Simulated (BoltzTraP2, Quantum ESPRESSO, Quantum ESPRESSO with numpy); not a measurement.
# Band extrema and thermoelectric coefficients of GaP, part 2 of 3

Wanted: the gap, valleys, effective masses and constant-relaxation-time transport of GaP.

Quantum ESPRESSO 7.5; DFT LDA, scalar-relativistic, plane waves, PseudoDojo norm-conserving pseudopotentials.

So far, gap (eV): step 7 (effective masses) 1.45.

**8. Boltzmann transport at constant relaxation time**

The bands are interpolated by star functions and summed on a fine mesh. With rigid bands and one relaxation time τ, the Seebeck coefficient is free of τ and the conductivities scale with it.

This step: DFT LDA, scalar-relativistic, plane waves, PseudoDojo norm-conserving pseudopotentials (Quantum ESPRESSO with numpy post-processing).

This step gave:

```
hole density-of-states mass at 300 K     : 1.26 m_e, all valleys
electron density-of-states mass at 300 K : 1.3 m_e, all valleys; rough where light
gap used                                 : 1.448 eV
```

Rigid bands, constant relaxation time; rows that the mesh does not resolve are left out; x, y and z agree. Transport, by row, the first 40 of 48 rows:

```
T (K)  doping (cm^-3, + holes)  mu - E_VBM (eV)  S x (uV/K)  sigma/tau x (1/(Ω m s))  kappa_e/tau x (W/(m K s))  S² sigma/tau x (W/(m K² s))  R_H, B along z (cm³/C)  Lorenz number (1e-8 V²/K²)  conductivity mass (m_e)  minority/majority carriers  mean S with tau ~ 1/DOS (uV/K)
  300                 -1.00e21             1.66       -57.9                  8.00e19                    5.68e14                      2.68e11                -0.00501                        2.37                    0.352                    4.60e-30                           -32.8
  300                 -3.00e20            1.549      -106.6                  2.49e19                    1.65e14                      2.83e11                 -0.0178                        2.21                     0.34                    1.10e-27                             -67
  300                 -1.00e20            1.491      -173.2                  8.46e18                    5.37e13                      2.54e11                 -0.0538                        2.12                    0.333                    3.10e-26                          -117.9
  300                 -3.00e19            1.448      -262.1                  2.57e18                    1.59e13                      1.77e11                  -0.179                        2.07                    0.329                    5.60e-25                          -199.8
  300                 -1.00e19            1.416      -351.8                  8.61e17                    5.27e12                      1.07e11                  -0.538                        2.04                    0.327                    5.90e-24                          -287.9
  300                 -3.00e18            1.383      -453.7                  2.59e17                    1.58e12                      5.33e10                   -1.79                        2.03                    0.327                    6.90e-23                          -389.3
  300                 -1.00e18            1.354      -547.8                  8.63e16                    5.25e11                      2.59e10                   -5.38                        2.03                    0.327                    6.30e-22                          -483.3
  300                 -1.00e17            1.295        -746                  8.63e15                    5.25e10                       4.80e9                   -53.8                        2.03                    0.326                    6.30e-20                          -681.4
  300                  1.00e17           0.1518       748.3                  6.91e15                    3.84e10                       3.87e9                    65.6                        1.85                    0.408                    6.30e-20                           682.3
  300                  1.00e18            0.092       550.1                  6.92e16                    3.84e11                      2.09e10                    6.55                        1.85                    0.407                    6.30e-22                           484.4
  300                  3.00e18           0.0632       455.8                  2.08e17                    1.15e12                      4.32e10                    2.18                        1.85                    0.407                    6.90e-23                           391.1
  300                  1.00e19           0.0305       353.3                  6.97e17                    3.84e12                      8.70e10                   0.646                        1.84                    0.404                    5.80e-24                           291.7
  300                  3.00e19           -0.002       261.8                  2.12e18                    1.15e13                      1.45e11                    0.21                        1.82                    0.399                    5.50e-25                           208.7
  300                  1.00e20          -0.0464         165                  7.23e18                    3.96e13                      1.97e11                  0.0593                        1.82                     0.39                    3.00e-26                           132.2
  300                  3.00e20          -0.1107          86                  2.14e19                    1.34e14                      1.58e11                  0.0184                        2.08                    0.395                    8.20e-28                            63.3
  300                  1.00e21            -0.25        41.3                  6.37e19                    4.55e14                      1.09e11                 0.00507                        2.38                    0.442                    1.10e-30                            22.6
  600                 -1.00e21            1.647        -109                  7.99e19                    1.07e15                      9.50e11                -0.00494                        2.23                    0.353                    1.70e-15                           -67.6
  600                 -3.00e20            1.523      -182.4                  2.45e19                    3.10e14                      8.14e11                 -0.0172                        2.11                    0.345                    6.10e-14                          -127.6
  600                 -1.00e20            1.446      -264.8                  8.25e18                    1.02e14                      5.78e11                 -0.0524                        2.06                    0.342                    8.10e-13                          -202.3
  600                 -3.00e19            1.376      -363.5                  2.49e18                    3.04e13                      3.29e11                  -0.175                        2.04                     0.34                    1.00e-11                          -297.5
  600                 -1.00e19            1.317      -456.6                  8.31e17                    1.01e13                      1.73e11                  -0.527                        2.03                    0.339                    9.90e-11                          -389.6
  600                 -3.00e18            1.254      -559.8                  2.49e17                    3.04e12                      7.81e10                   -1.76                        2.03                    0.339                     1.10e-9                          -492.4
  600                 -1.00e18            1.197      -654.3                  8.31e16                    1.01e12                      3.56e10                   -5.27                        2.03                    0.339                     1.00e-8                          -586.8
  600                 -1.00e17            1.077      -852.6                  8.31e15                    1.01e11                       6.04e9                   -52.7                        2.03                    0.339                     1.00e-6                          -785.1
  600                  1.00e17           0.3636       827.8                  6.98e15                    7.16e10                       4.78e9                    57.9                        1.71                    0.404                     1.00e-6                           781.9
  600                  1.00e18           0.2444       629.5                  6.98e16                    7.16e11                      2.77e10                    5.79                        1.71                    0.404                     1.00e-8                           583.6
  600                  3.00e18           0.1873       534.9                  2.10e17                    2.15e12                      5.99e10                    1.93                        1.71                    0.404                     1.10e-9                           489.1
  600                  1.00e19           0.1241       431.4                  6.98e17                    7.19e12                      1.30e11                   0.577                        1.72                    0.404                    9.80e-11                           386.3
  600                  3.00e19           0.0644       337.4                  2.10e18                    2.17e13                      2.39e11                   0.191                        1.73                    0.404                    1.00e-11                             294
  600                  1.00e20          -0.0076       236.3                  6.97e18                    7.45e13                      3.89e11                  0.0562                        1.78                    0.404                    7.70e-13                           196.8
  600                  3.00e20          -0.0917       150.3                  2.05e19                    2.38e14                      4.63e11                  0.0181                        1.94                    0.413                    5.00e-14                           114.5
  600                  1.00e21          -0.2411        80.1                  6.31e19                    8.39e14                      4.05e11                 0.00503                        2.22                    0.447                    8.40e-16                            48.9
  900                 -1.00e21            1.625      -150.3                  7.94e19                    1.51e15                      1.79e12                -0.00485                        2.12                    0.355                    1.70e-10                          -100.1
  900                 -3.00e20            1.481      -235.5                  2.42e19                    4.48e14                      1.34e12                 -0.0167                        2.06                     0.35                     3.70e-9                          -175.1
  900                 -1.00e20             1.38      -323.4                  8.10e18                    1.48e14                      8.48e11                 -0.0508                        2.03                    0.348                     4.10e-8                          -258.5
  900                 -3.00e19            1.281      -424.6                  2.44e18                    4.44e13                      4.39e11                   -0.17                        2.02                    0.347                     4.90e-7                          -357.7
  900                 -1.00e19            1.194      -518.5                  8.13e17                    1.48e13                      2.19e11                   -0.51                        2.02                    0.346                     4.50e-6                            -451
  900                 -3.00e18              1.1      -621.9                  2.44e17                    4.47e12                      9.44e10                    -1.7                        2.04                    0.346                     5.00e-5                          -554.2
  900                 -1.00e18            1.015      -715.7                  8.14e16                    1.60e12                      4.17e10                    -5.1                        2.18                    0.346                     4.50e-4                          -647.8
  900                 -1.00e17           0.8394      -842.6                  8.78e15                    1.24e12                       6.24e9                   -44.3                        15.7                        -                       0.042                          -757.5
```

Mean of the diagonal. Table of Seebeck coefficient by p-type doping:

```
p-type doping (cm^-3)  300 K (μV/K)  600 K (μV/K)  900 K (μV/K)
               1.0e17           748           828           775
               1.0e18           550           630           678
               3.0e18           456           535           584
               1.0e19           353           431           481
               3.0e19           262           337           386
               1.0e20           165           236           285
               3.0e20            86           150           196
               1.0e21          41.3          80.1           114
```

The density of states has structure finer than the step of the table below, so its rows give means over 0.2 eV, whole bins alone (the curve runs from -1.5 to 2.94 eV). Peaks (eV: height): -1.40: 1.34, 2.64: 1.90.

Density of states against energy, zero at the valence-band maximum; means over each step:

energy (eV), density of states (states/eV/cell) and a bar:
```
     -1.4       1.29 ######################
     -1.2       1.25 #####################
     -1.0       0.88 ###############
     -0.8       0.63 ###########
     -0.6       0.47 ########
     -0.4       0.34 ######
     -0.2       0.22 ####
      0.0       0.05 #
      0.2       0.00 
      0.4       0.00 
      0.6       0.00 
      0.8       0.00 
      1.0       0.00 
      1.2       0.00 
      1.4       0.02 
      1.6       0.25 ####
      1.8       0.49 ########
      2.0       0.70 ############
      2.2       0.94 ################
      2.4       1.24 #####################
      2.6       1.69 #############################
      2.8       1.75 ##############################
```

Settings: bands on 20×20×20 points, 1607 star functions (5 a point), sums on 120×120×120; no shift of the gap.

The thermal density-of-states mass of electrons, 1.3 mₑ, agrees with 1.2 mₑ from the curvature and the valley count.

**9. The same bands in BoltzTraP2**

A public code on the same bands checks the own sums.

This step: DFT LDA, scalar-relativistic, plane waves, PseudoDojo norm-conserving pseudopotentials; rigid bands, constant relaxation time (BoltzTraP2 26.3.1).

On the command line:

```sh
$ btp2 -vv -n 8 interpolate -m 5 -e -0.1 -E 0.1 x.save
$ btp2 -vv -n 8 integrate interpolation.bt2 300:1000:300
```

Wall time 4.8 s (8 threads of Arm Neoverse V2, shared host); peak memory 0.49 GiB; 5.6 s of CPU time.

[end of part 2 of 3]

[Launcher and loader lines and one remark on files are left out of these logs.]

[Logs are printed without paths, hosts, clocks, repeated set-up lines and the standing remarks that a program may print on its own settings, such as how far it seeks lower states.]

[Hosts, paths, dates, database ids (printed as entryN), source tags and the programs' standing remarks are cut or masked in the printed files.]
